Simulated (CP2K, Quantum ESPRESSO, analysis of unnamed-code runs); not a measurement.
# RbCl (Fm-3m):H_i (8-fold void), a ladder of methods on one cell (CP2K)

Question: at which Fermi levels does H_i (8-fold void) in RbCl (Fm-3m) change its charge, and how much of the answer depends on the basis and the functional? The model is a cell of 64 host atoms with 1 H put in.

Main program and level: CP2K 2026.2; CP2K Gaussian and plane waves DFT, PBEsol, SR-DZVP basis, GTH potentials; charged supercells in a uniform background, point-charge correction with alignment at far sites; the defect is named by its starting site, which the atom put in leaves on relaxing, at some charges or all; energies and band edges count from a defect-free reference that was run again at each level.

## 1. The starting structure

The cell holds 65 atoms: 32 Rb, 32 Cl and 1 H. Cell: a = 13.235 Å, b = 13.235 Å, c = 13.235 Å, α = 90.0°, β = 90.0°, γ = 90.0°. It derives from RbCl (space group Fm-3m). Nearest the centre at fractional (0.376, 0.375, 0.376): H65 at 0.00 Å, Rb57 at 2.84 Å, Cl46 at 2.85 Å, Cl53 at 2.86 Å, Cl31 at 2.86 Å, Rb34 at 2.86 Å, Rb12 at 2.86 Å, Cl8 at 2.87 Å.

The host's dielectric constants go in as inputs: 2.39 for the electrons alone, 5.39 with the ions, from a response run on this crystal (DFPT, PBEsol, Quantum ESPRESSO) at that run's own cell.

The cell's shortest repeat is 13.2 Å.

The lattice is that of the generated start and is not relaxed at this level, so the cell is under some stress. The defect cells started from host positions that belonged to a slightly different cell and were relaxed from there (far atoms can keep part of that offset, which is not corrected); the defect-free reference was therefore run again, with its atoms relaxed in this cell from the symmetric sites after random displacements of about 0.02 Å, and all energies, band edges, site potentials and the largest displacements by state count from it. The distances above are those of the first positions.

## 2. Band edges

Levels are counted from the valence top, which comes from the defect-free supercell, zone centre alone; the energy of the host comes from the defect-free supercell at the defects' own k-points, so that the host's part of the sampling error cancels.

The reference run again (same program, basis, grids and k-point as the defect cells; input and log not shown here) gives a total energy of -34055.305 eV, 0.013 eV below the mismatched cell, a highest filled level at -0.180 eV and a lowest empty one at 4.537 eV on its own zero.

The gap at this level is 4.72 eV.

Test of the sampling: at the zone centre alone the host's energy lies 7 meV an atom above its value on a dense mesh of the primitive cell, both taken in plane waves, close enough for the relaxations.

## 3. Relaxing each charge state

Each state starts from the atoms near the defect displaced at random, so that no symmetry of the ideal site is imposed. An odd electron count needs spin polarisation, and the total moment is held fixed to keep the state apart from its neighbours in spin. Charge −1 is shown in full.

The input, defect.inp:

```
&GLOBAL
  PROJECT defect
  RUN_TYPE GEO_OPT
  PRINT_LEVEL LOW
&END GLOBAL
&FORCE_EVAL
  METHOD QS
  &DFT
    BASIS_SET_FILE_NAME BASIS_MOLOPT
    POTENTIAL_FILE_NAME GTH_POTENTIALS
    CHARGE -1
    &MGRID
      CUTOFF 500
      REL_CUTOFF 45
      NGRIDS 5
    &END MGRID
    &QS
      METHOD GPW
      EPS_DEFAULT 1.0E-10
      EXTRAPOLATION USE_PREV_P
    &END QS
    &SCF
      SCF_GUESS ATOMIC
      EPS_SCF 1.0E-5
      MAX_SCF 150
      ADDED_MOS 16
      CHOLESKY OFF
      EPS_EIGVAL 1.0E-7
      &DIAGONALIZATION ON
        ALGORITHM STANDARD
      &END DIAGONALIZATION
      &MIXING ON
        METHOD BROYDEN_MIXING
        ALPHA 0.4
        BETA 1.5
        NBUFFER 8
      &END MIXING
      &SMEAR ON
        METHOD FERMI_DIRAC
        ELECTRONIC_TEMPERATURE [K] 116.045
      &END SMEAR
    &END SCF
    &XC
      &XC_FUNCTIONAL
        &GGA_X_PBE_SOL
        &END GGA_X_PBE_SOL
        &GGA_C_PBE_SOL
        &END GGA_C_PBE_SOL
      &END XC_FUNCTIONAL
    &END XC
    &PRINT
      &KPOINTS ON
      &END KPOINTS
      &MULLIKEN ON
        &EACH
          QS_SCF 0
          GEO_OPT 0
          CELL_OPT 0
          MD 0
        &END EACH
        ADD_LAST NUMERIC
      &END MULLIKEN
      &MO ON
        ENERGIES T
        OCCUPATION_NUMBERS T
        &EACH
          QS_SCF 0
          GEO_OPT 0
          CELL_OPT 0
          MD 0
        &END EACH
        ADD_LAST NUMERIC
      &END MO
      &E_DENSITY_CUBE ON
        STRIDE 2 2 2
        &EACH
          QS_SCF 0
          GEO_OPT 0
          CELL_OPT 0
          MD 0
        &END EACH
        ADD_LAST NUMERIC
      &END E_DENSITY_CUBE
      &V_HARTREE_CUBE ON
        STRIDE 2 2 2
        &EACH
          QS_SCF 0
          GEO_OPT 0
          CELL_OPT 0
          MD 0
        &END EACH
        ADD_LAST NUMERIC
      &END V_HARTREE_CUBE
    &END PRINT
  &END DFT
  &SUBSYS
    &CELL
      A 13.2348292000 0.0000000000 0.0000000000
      B 0.0000000000 13.2348292000 0.0000000000
      C 0.0000000000 0.0000000000 13.2348292000
      PERIODIC XYZ
    &END CELL
    &COORD
      Rb  0.0063094031 0.0195878406 0.0080882937
      Rb  0.0217664031 3.3231698406 3.3192012938
      Rb  3.3171284031 0.0148568406 3.3083212937
      Rb  3.3043524031 3.3149748406 0.0090852937
      Cl  0.0223204031 0.0220358406 3.3083162937
      Cl  -0.0019015969 3.3264948406 0.0168842937
      Cl  3.3068024031 0.0093818406 0.0091662937
      Cl  3.3278497556 3.3552723185 3.2877659733
      Rb  0.0101614031 0.0072098406 6.6044682938
      Rb  0.0151894031 3.3056358406 9.9192242938
      Rb  3.3138034031 0.0111638406 9.9127002937
      Rb  3.2731590832 3.3317159471 6.6002622167
      Cl  0.0150824031 0.0024518406 9.9123062937
      Cl  0.0183154031 3.3055718406 6.6192532937
      Cl  3.3083584031 0.0141678406 6.6089122938
      Cl  3.3166754031 3.3102908406 9.9190432938
      Rb  0.0133574031 6.6206948406 0.0251192937
      Rb  0.0084544031 9.9255068406 3.3051562938
      Rb  3.3187505134 6.5946596990 3.3478143594
      Rb  3.3034234031 9.9164048406 -0.0045367063
      Cl  0.0150834031 6.6241808406 3.3243282938
      Cl  0.0017014031 9.9271168406 0.0088572937
      Cl  3.3174014031 6.6139798406 0.0025932937
      Cl  3.3063674031 9.9186118406 3.2977262937
      Rb  0.0050474031 6.6073818406 6.6255032938
      Rb  0.0140924031 9.9076578406 9.9071632938
      Rb  3.3169724031 6.6154018406 9.9063692938
      Rb  3.3004124031 9.9158778406 6.5965012938
      Cl  0.0162234031 6.6062938406 9.9272862938
      Cl  0.0030784031 9.9065838406 6.6077942938
      Cl  3.3438879001 6.6492172366 6.6112801852
      Cl  3.3205574031 9.9090758406 9.9033692937
      Rb  6.6053494031 -0.0048621594 0.0174772937
      Rb  6.6290336028 3.2868325754 3.2706810095
      Rb  9.9159914031 0.0226718406 3.3167882937
      Rb  9.9078494031 3.3131688406 0.0215222937
      Cl  6.6193904031 0.0088598406 3.3155972938
      Cl  6.6066674031 3.2955898406 0.0150542937
      Cl  9.9074244031 0.0121558406 0.0144372937
      Cl  9.9222804031 3.3282438406 3.3252192938
      Rb  6.6070914031 0.0130858406 6.6185442938
      Rb  6.6206124031 3.3032878406 9.9177612938
      Rb  9.9172724031 0.0050778406 9.9186772938
      Rb  9.9178524031 3.3161488406 6.6263382937
      Cl  6.6168554031 0.0052598406 9.9199862938
      Cl  6.5812259358 3.2831406004 6.6078722099
      Cl  9.9105454031 0.0164318406 6.6178342937
      Cl  9.9137224031 3.3098698406 9.9255922938
      Rb  6.6167794031 6.5966328406 0.0086432937
      Rb  6.6059344031 9.9109238406 3.3090892937
      Rb  9.9238564031 6.6228548406 3.3196532937
      Rb  9.9074624031 9.9147298406 0.0010492937
      Cl  6.5957691552 6.6473452850 3.2800080827
      Cl  6.6026374031 9.8970748406 0.0083622937
      Cl  9.9175814031 6.6144758406 0.0209262937
      Cl  9.9092324031 9.9318978406 3.3083962937
      Rb  6.6617356073 6.6082948383 6.6087621440
      Rb  6.6155614031 9.9043928406 9.9104232938
      Rb  9.9206264031 6.6070948406 9.9203642937
      Rb  9.9059764031 9.9193718406 6.6053302938
      Cl  6.6252444031 6.6072898406 9.9121732937
      Cl  6.6067444031 9.9164138406 6.6109352937
      Cl  9.9089354031 6.6167198406 6.6218412938
      Cl  9.9247104031 9.9111238406 9.9036942938
      H   5.0233717798 4.9478417811 4.9618215275
    &END COORD
    &KIND Rb
      BASIS_SET DZVP-MOLOPT-SR-GTH-q9
      POTENTIAL GTH-PBE-q9
    &END KIND
    &KIND Cl
      BASIS_SET DZVP-MOLOPT-SR-GTH-q7
      POTENTIAL GTH-PBE-q7
    &END KIND
    &KIND H
      BASIS_SET DZVP-MOLOPT-SR-GTH-q1
      POTENTIAL GTH-PBE-q1
    &END KIND
    &PRINT
      &ATOMIC_COORDINATES ON
      &END ATOMIC_COORDINATES
      &CELL ON
      &END CELL
    &END PRINT
  &END SUBSYS
  &PRINT
    &FORCES ON
    &END FORCES
  &END PRINT
&END FORCE_EVAL
&MOTION
  &GEO_OPT
    OPTIMIZER BFGS
    MAX_ITER 80
    MAX_FORCE [eV*angstrom^-1] 0.04
    RMS_FORCE [eV*angstrom^-1] 0.04
    MAX_DR 5.0E-2
    RMS_DR 3.0E-2
  &END GEO_OPT
  &PRINT
    &TRAJECTORY ON
    &END TRAJECTORY
    &CELL ON
    &END CELL
    &FORCES ON
    &END FORCES
    &RESTART OFF
    &END RESTART
    &RESTART_HISTORY OFF
    &END RESTART_HISTORY
  &END PRINT
&END MOTION
```

Run with:

```console
$ OMP_NUM_THREADS=1 cp2k.psmp -i defect.inp -o defect.out
```

Numbers of over 12 decimals in the logs are rounded to 6 here.

Output:

```text
CP2K| version string:                                       CP2K version 2026.2
 CP2K| Input file name                                                defect.inp

[...]
GLOBAL| Basis set file name                                        BASIS_MOLOPT
 GLOBAL| Potential file name                                      GTH_POTENTIALS
[...]
GLOBAL| Project name                                                     defect
 GLOBAL| Run type                                                        GEO_OPT
[...]
GLOBAL| Total number of message passing processes                             1
 GLOBAL| Number of threads for this process                                    1
[...]
CELL| Volume [angstrom^3]:                                          2318.221999
 CELL| Vector a [angstrom]:      13.235     0.000     0.000   |a| =    13.234829
 CELL| Vector b [angstrom]:       0.000    13.235     0.000   |b| =    13.234829
 CELL| Vector c [angstrom]:       0.000     0.000    13.235   |c| =    13.234829
 CELL| Angle (b,c), alpha [degree]:                                    90.000000
 CELL| Angle (a,c), beta  [degree]:                                    90.000000
 CELL| Angle (a,b), gamma [degree]:                                    90.000000
 CELL| Numerically orthorhombic:                                             YES
 CELL| Periodicity                                                           XYZ

[...]
TOTAL NUMBERS AND MAXIMUM NUMBERS

  Total number of            - Atomic kinds:                                   3
                             - Atoms:                                         65
                             - Shell sets:                                    65
                             - Shells:                                       355
                             - Primitive Cartesian functions:                357
                             - Cartesian basis functions:                    933
                             - Spherical basis functions:                    869

  Maximum angular momentum of- Orbital basis functions:                        2
                             - Local part of the GTH pseudopotential:          2
                             - Non-local part of the GTH pseudopotential:      3

 MODULE QUICKSTEP: ATOMIC COORDINATES IN ANGSTROM

   Atom Kind Element         X             Y             Z       Z(eff)     Mass
[... as in the input ...]

 SCF PARAMETERS         Density guess:                                    ATOMIC
                        --------------------------------------------------------
                        max_scf:                                             150
                        max_scf_history:                                       0
                        max_diis:                                              4
                        --------------------------------------------------------
                        eps_scf:                                        1.00E-05
                        eps_scf_history:                                0.00E+00
                        eps_diis:                                       1.00E-01
                        eps_eigval:                                     1.00E-07
                        --------------------------------------------------------
                        level_shift [a.u.]:                             0.000000
                        added MOs                                        16    0
                        --------------------------------------------------------
                        Mixing method:                            BROYDEN_MIXING
                                                charge density mixing in g-space
                        --------------------------------------------------------
                        Smear method:                                FERMI_DIRAC
                        Electronic temperature [K]:                        116.0
                        Electronic temperature [a.u.]:                  3.67E-04
                        Accuracy threshold:                             1.00E-10
                        --------------------------------------------------------
                        No outer SCF

 BFGS| Use rational function optimization for step estimation:                NO
 BFGS| Use model Hessian for initial guess:                                  YES
 BFGS| Restart Hessian:                                                       NO
 BFGS| Trust radius:                                                       0.472

[...]
***                     STARTING GEOMETRY OPTIMIZATION                      ***
 ***                                   BFGS                                  ***
[...]
Extrapolation method: initial_guess

 Number of electrons:                                                        514
 Number of occupied orbitals:                                                257
 Number of molecular orbitals:                                               273

 Number of orbital functions:                                                869
 Number of independent orbital functions:                                    869

 SCF WAVEFUNCTION OPTIMIZATION

  Step     Update method    Convergence         Total energy    Change
[...]
OPT| Convergence limit for maximum step size                       0.0500000000
 OPT| Maximum step size is converged                                         YES
 OPT|
 OPT| RMS step size                                                 0.0044553814
 OPT| Convergence limit for RMS step size                           0.0300000000
 OPT| RMS step size is converged                                             YES
 OPT|
 OPT| Maximum gradient                                              0.0005647271
 OPT| Convergence limit for maximum gradient                        0.0007778762
 OPT| Maximum gradient is converged                                          YES
 OPT|
 OPT| RMS gradient                                                  0.0002418816
 OPT| Convergence limit for RMS gradient                            0.0007778762
 OPT| RMS gradient is converged                                              YES
 OPT| **************************************************************************

[...]
***                    GEOMETRY OPTIMIZATION COMPLETED                      ***
[...]
write_final_structure: Optimization converged, writing XYZ file gladly:
  defect-FINAL-1_6.xyz

 write_final_structure: Optimization converged, writing CIF file gladly:
  defect-FINAL-1_6.cif

 write_final_structure: Done!

                    Reevaluating energy at the minimum

 Extrapolation method: previous_p

 Number of electrons:                                                        514
 Number of occupied orbitals:                                                257
 Number of molecular orbitals:                                               273

 Number of orbital functions:                                                869
 Number of independent orbital functions:                                    869

 SCF WAVEFUNCTION OPTIMIZATION

  Step     Update method    Convergence         Total energy    Change
  ------------------------------------------------------------------------------
     1 Broy./Diag. 0.40E+00     0.00000626     -1251.8969517048 -1.25E+03

  *** SCF run converged in     1 steps ***

  Electronic density on regular grids:       -513.9999999998        0.0000000002
  Core density on regular grids:              512.9999999491       -0.0000000509
  Total charge density on r-space grids:       -1.0000000506
  Total charge density g-space grids:          -1.0000000506

  Overlap energy of the core charge distribution:               0.000000
  Self energy of the core charge distribution:              -2572.474922
  Core Hamiltonian energy:                                    580.185433
  Hartree energy:                                             952.328096
  Exchange-correlation energy:                               -211.935559
  Electronic entropic energy:                                  -0.000000
  Fermi energy:                                                 0.156461

  Total energy:                                             -1251.896952
  Total energy (extrapolated to T->0):                      -1251.896952

 MO| EIGENVALUES AND OCCUPATION NUMBERS
 MO|
 MO|  Index      Eigenvalue [a.u.]        Eigenvalue [eV]             Occupation
 [... lower levels ...]
 MO|    248              -0.005771              -0.157041               2.000000
 MO|    249              -0.005747              -0.156372               2.000000
 MO|    250              -0.005714              -0.155493               2.000000
 MO|    251              -0.004481              -0.121947               2.000000
 MO|    252              -0.004459              -0.121348               2.000000
 MO|    253              -0.004425              -0.120419               2.000000
 MO|    254              -0.002733              -0.074371               2.000000
 MO|    255              -0.002644              -0.071958               2.000000
 MO|    256              -0.002576              -0.070108               2.000000
 MO|    257               0.103848               2.825861               2.000000
[...]
MO|    269               0.247547               6.736105               0.000000
 MO|    270               0.247637               6.738542               0.000000
 MO|    271               0.247643               6.738722               0.000000
 MO|    272               0.247671               6.739481               0.000000
 MO|    273               0.250248               6.809607               0.000000
 MO| Sum:                                                             514.000000
 MO| E(Fermi):            0.156461 a.u.          4.257530 eV
 MO| Band gap:            0.064076 a.u.          1.743584 eV

 The electron density is written in Cube    file format to the file:

 defect-ELECTRON_DENSITY-1_6.cube

 !-----------------------------------------------------------------------------!
                     Mulliken Population Analysis

 #  Atom  Element  Kind  Atomic population                           Net charge
       1     Rb       1          8.470365                              0.529635
       2     Rb       1          8.469745                              0.530255
       3     Rb       1          8.469761                              0.530239
       4     Rb       1          8.469919                              0.530081
       5     Cl       2          7.540249                             -0.540249
       6     Cl       2          7.540232                             -0.540232
       7     Cl       2          7.540240                             -0.540240
       8     Cl       2          7.512198                             -0.512198
       9     Rb       1          8.469189                              0.530811
      10     Rb       1          8.469190                              0.530810
[...]
61     Cl       2          7.540776                             -0.540776
      62     Cl       2          7.540766                             -0.540766
      63     Cl       2          7.540926                             -0.540926
      64     Cl       2          7.542508                             -0.542508
      65     H        3          0.963790                              0.036210
 # Total charge                            514.000000                 -1.000000

 !-----------------------------------------------------------------------------!

 ENERGY| Total FORCE_EVAL ( QS ) energy [hartree]          -1251.896952
```

Elapsed: 22 min, on 1 thread of Arm Neoverse V1, shared host; peak memory 3.9 GiB.

The steps and moves of this run count from the displaced start.

The steps of the relaxation:

```csv
step,energy less that of the first step (eV)
0,0.0000
1,-0.4184
2,-0.8233
3,-0.9530
4,-0.9746
5,-1.0114
6,-1.0157
```

The atoms that moved most (Å):

```csv
atom,dx,dy,dz,length
Cl8,-0.221,-0.244,-0.190,0.380
Cl46,0.241,-0.191,0.218,0.377
Cl31,-0.233,0.176,0.207,0.358
Cl53,0.233,0.180,-0.185,0.348
Rb34,-0.150,0.166,0.180,0.287
Rb12,0.190,0.129,-0.135,0.266
Rb57,-0.178,-0.140,-0.139,0.265
Rb19,0.149,-0.119,0.107,0.219
```

Neighbours of H65 at the end:

```csv
atom,distance (Å)
Rb34,2.609
Rb12,2.611
Rb57,2.611
Rb19,2.614
Cl53,3.222
Cl46,3.222
Cl8,3.223
Cl31,3.227
```

Energies on the run's own zero. States near gap, by row:

```csv
spin,k,band,energy (eV),filled by count
both,0,253,-0.1204,1
both,0,254,-0.0744,1
both,0,255,-0.072,1
both,0,256,-0.0701,1
both,0,257,2.826,1
both,0,258,4.569,0
both,0,259,5.831,0
both,0,260,5.831,0
both,0,261,5.855,0
```

[end of part 1 of 2]

[Logs are printed without paths, hosts, clocks, repeated set-up lines and the standing remarks that a program may print on its own settings, such as how far it seeks lower states.]

[Hosts, paths, dates, database ids (printed as entryN), source tags and the programs' standing remarks are cut or masked in the printed files.]

[For some hosts the program warned that the k-mesh of the response run may be too coarse for force constants and the static dielectric constant; such warnings are not shown here.]

[Charge tables in the logs are Mulliken or Hirshfeld populations, whose sizes and signs can differ; where basis functions stand at a vacancy, SIESTA counts their charge against the missing atom's valence.]

[In relaxation paths of CP2K, step 0 can be the structure after the first move, since the trajectory file begins there, and the last row can be the final structure solved once more.]

[This study's Quantum ESPRESSO runs used version 7.5.]
